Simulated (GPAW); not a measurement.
Na2S (Fm-3m), treated twice.

The database entry behind the starting cell differs from later determinations by our own check (about 0.15 % long), so it need not match the best structure at ambient conditions.

```
Na S
1.0
     0.00000    3.27350    3.27350
     3.27350    0.00000    3.27350
     3.27350    3.27350    0.00000
Na S
2 1
Direct
  0.25000 0.25000 0.25000
  0.75000 0.75000 0.75000
  0.00000 0.00000 0.00000
```

The cell and positions come from the Crystallography Open Database and are kept as given unless a step says otherwise.

The first (GPAW, G0W0 on PBE, PAW, 4×4×4 mesh, 113 bands, screening to 80 eV, Godby-Needs plasmon pole) moved the gap on the mesh from 2.49 eV to 4.02 eV.

What gap does the second give (GPAW, G0W0 on PBE, PAW, 4×4×4 mesh, 113 bands, screening to 80 eV, multipole)?

3.99 eV, that is −0.03 eV from the first. These two treatments agree here; that need not hold for other pole counts or grids.

These stock PAW sets were not made for GW.

In the G0W0 run levels were corrected at 1 k point alone, so a gap called «on the mesh» is the least over those, and an edge elsewhere would be missed.

Wall times in the study that this comes from, which may hold more runs than are used here (GPAW, PBE, Na2S, 3 atoms, k-mesh 4×4×4, cutoff 450 eV), all on 4 MPI ranks of Arm Neoverse V2, shared host:

| run | bands | screening cutoff | frequencies | wall time |
| --- | --- | --- | --- | --- |
| states at fixed density | 123 | – | – | 9.3 s |
| G0W0 | 113 | 80 eV | plasmon pole | 19 s |
| G0W0 | 113 | 80 eV | – | 28 s |

Each time is that of one step. Some steps read the files of earlier runs, which need not all be listed here.

[Paths, hosts, dates, memory and timing lines, banners, echoed tables and standing remarks are left out of the program output.]

[Logs are printed without paths, hosts, clocks, repeated set-up lines and the standing remarks that a program may print on its own settings, such as how far it seeks lower states.]

[Runs of the session that timed out or met a known fault of the program may be left out.]

[Hosts, paths, dates, database ids (printed as entryN), source tags and the programs' standing remarks are cut or masked in the printed files.]
